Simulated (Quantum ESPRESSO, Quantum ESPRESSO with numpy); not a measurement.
# YN: strain of the second free axis against imposed strain, fitted and tested on a withheld row

System: YN, 1 Y and 1 N in the cell. From the study “YN under uniaxial strain along [110]”.

Method: DFT PBEsol, scalar-relativistic, plane waves, GBRV ultrasoft pseudopotentials (Quantum ESPRESSO 7.5). Settings shared by all rows: cutoff 45 Ry, 10×10×10 k-mesh, Gaussian occupations. Under compression the gap changes by -53 meV for each per cent of compression (line through 3 points, worst residual 0 meV). Under tension the gap changes by -20 meV for each per cent of tension (line through 5 points, worst residual 0 meV). The strain splits the valence top: the next level lies 53 meV below it at -1 % and 1 meV below it at +1 %. Without spin–orbit coupling, spacings that are not well above its splitting, and the hole masses, are not those of the real crystal. Semilocal functionals usually give gaps that are too small, and light masses that are too light along with them. Spin–orbit coupling is left out, which can shift and split bands of the heavier elements.

Strain along [110] imposed, the two axes across it free; first free axis [1-10], second [001].

The table, with one value held back:

```tsv
imposed strain	strain of the second free axis
-0.02	0.00352
-0.015	0.00269
-0.01	0.00182
-0.005	0.00096
0	0.00000
0.005	-0.00094
0.01	-0.00192
0.015	-0.00292
0.02	?
```

Choose a law, fit it, and give the withheld strain of the second free axis (imposed strain = 0.02).

**Law.** Within linear elasticity a free axis answers in proportion to the imposed strain x; a constant takes up the residual stress of the start and a quadratic term the anharmonic part. In symbols, η = c0 + c1 x + c2 x².

**Fit.** Least squares on 8 rows gives c0 = 1.4226e-5, c1 = -0.187155 and c2 = -0.588095.

```tsv
imposed strain	computed	fit	computed − fit
-0.02	0.00352	0.003522	-0.000002
-0.015	0.00269	0.002689	0.000001
-0.01	0.00182	0.001827	-0.000007
-0.005	0.00096	0.000935	0.000025
0	0.00000	0.000014	-0.000014
0.005	-0.00094	-0.000936	-0.000004
0.01	-0.00192	-0.001916	-0.000004
0.015	-0.00292	-0.002925	0.000005
```

The ratio is c1 = -0.187.

**Prediction.** At imposed strain = 0.02 the law predicts -0.003964. The computed value is -0.00390, 0.000064 above the prediction (1.6 % of it). The row lies beyond the fitted rows, so this is an extrapolation. The miss is 6 times the rms residual of the fit, 0.000011.

Measured cost of this study's runs, whether or not they are used above (Quantum ESPRESSO's pw.x, PBEsol, YN, 2 atoms, cutoff 45 Ry), all on 4 MPI ranks of AMD EPYC 9R14 (Zen 4), shared host:

| run | k-mesh | dense mesh | runs | wall time |
| --- | --- | --- | --- | --- |
| SCF | 6×6×6 | – | 1 | 2.3 s |
| cell relaxation | 10×10×10 | – | 1 | 11 s |
| SCF | 10×10×10 | – | 21 | 3.5 to 9.6 s each |
| states at fixed density | 16×16×16 | 16×16×16 | 1 | 4.6 s |
| bands at fixed density | – | – | 16 | 2.5 to 6.8 s each |
| states at fixed density | 8×8×8 | 8×8×8 | 8 | 3.5 to 3.8 s each |

Each time is that of one step. Some steps read the files of earlier runs, which need not all be listed here.

[Launcher and loader lines and one remark on files are left out of these logs.]

[Logs are printed without paths, hosts, clocks, repeated set-up lines and the standing remarks that a program may print on its own settings, such as how far it seeks lower states.]

[Hosts, paths, dates, database ids (printed as entryN), source tags and the programs' standing remarks are cut or masked in the printed files.]
